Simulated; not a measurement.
# Calculated records

## Phonon-limited resistivity of AlNi3 (Pm-3m)

The structure is cubic, space group Pm-3m (No. 221). The conventional cell has a = 3.567 Å, b = 3.567 Å, c = 3.567 Å, α = 90.00°, β = 90.00°, γ = 90.00°. Nearest to Al lie 12 Ni at 2.52 Å. Ni has 4 Al at 2.52 Å and 8 Ni at 2.52 Å nearest. Farther neighbours are not listed.

| Quantity | Value |
| --- | --- |
| method | DFT PBE, scalar-relativistic, plane waves, PAW; PAW set soft_1 |
| program | unnamed code |
| settings of one run | cutoff 420 eV, 16×16×16 k-mesh, Gaussian occupations, smearing width 0.15 eV, collinear spin, 20×20×20 scattering mesh, 4×4×4 q-mesh, PAW set soft 1, starting moments 0 0.31 0.31 0.31 μB |
| cost | 6 runs, 5 min in all on 1 × NVIDIA GB200 with 16 threads of Arm Neoverse V2, shared host (the runs of this entry) |
| notes | The run is spin-polarised, with a total moment of 0.70 μB a cell (absolute 0.88). In the run quoted no mode is imaginary at the wavevectors of the 4×4×4 mesh; wavevectors off that mesh are interpolated. Only scattering by harmonic phonons counts; impurities, grain boundaries, magnons and spin disorder and thermal expansion are left out. The magnetic order is the one started from and need not be the ground state. |
| run | PBE, q 4×4×4, k 16×16×16, scattering 20×20×20 |
| coupling constant λ | spin up: 0.104; spin down: 0.261 |
| log mean phonon energy ħω_log | spin up: 21.2 meV; spin down: 21.6 meV |
| states at the Fermi level | spin up: 0.522 states/eV/spin/cell; spin down: 2.59 states/eV/spin/cell |
| resistivity at 300 K | 11.4 μΩ cm |
| Drude plasma energy | spin up: 2.82 eV; spin down: 3.11 eV |
| resistivity times mean free path | 10.2 × 10⁻¹⁶ Ω m² |
| Hall coefficient at 300 K | 28 × 10⁻¹¹ m³/C |
| change between its two finest scattering meshes | λ 1 %, resistivity at 300 K 4 % |
| time of that run | 2 min |

On the last rung that gave a resistivity at the base settings (q 4×4×4, k 16×16×16, scattering 20×20×20), AlNi3 (Pm-3m) has λ = 0.23 and a phonon-limited resistivity of 11.4 μΩ cm at 300 K. The coupling is weak (λ = 0.23), so phonons raise the electrons' mass at the Fermi surface by about 23 % in the mean of the spin channels, weighted by their densities of states.

[Hosts, paths, dates, database ids (printed as entryN), source tags and the programs' standing remarks are cut or masked in the printed files.]
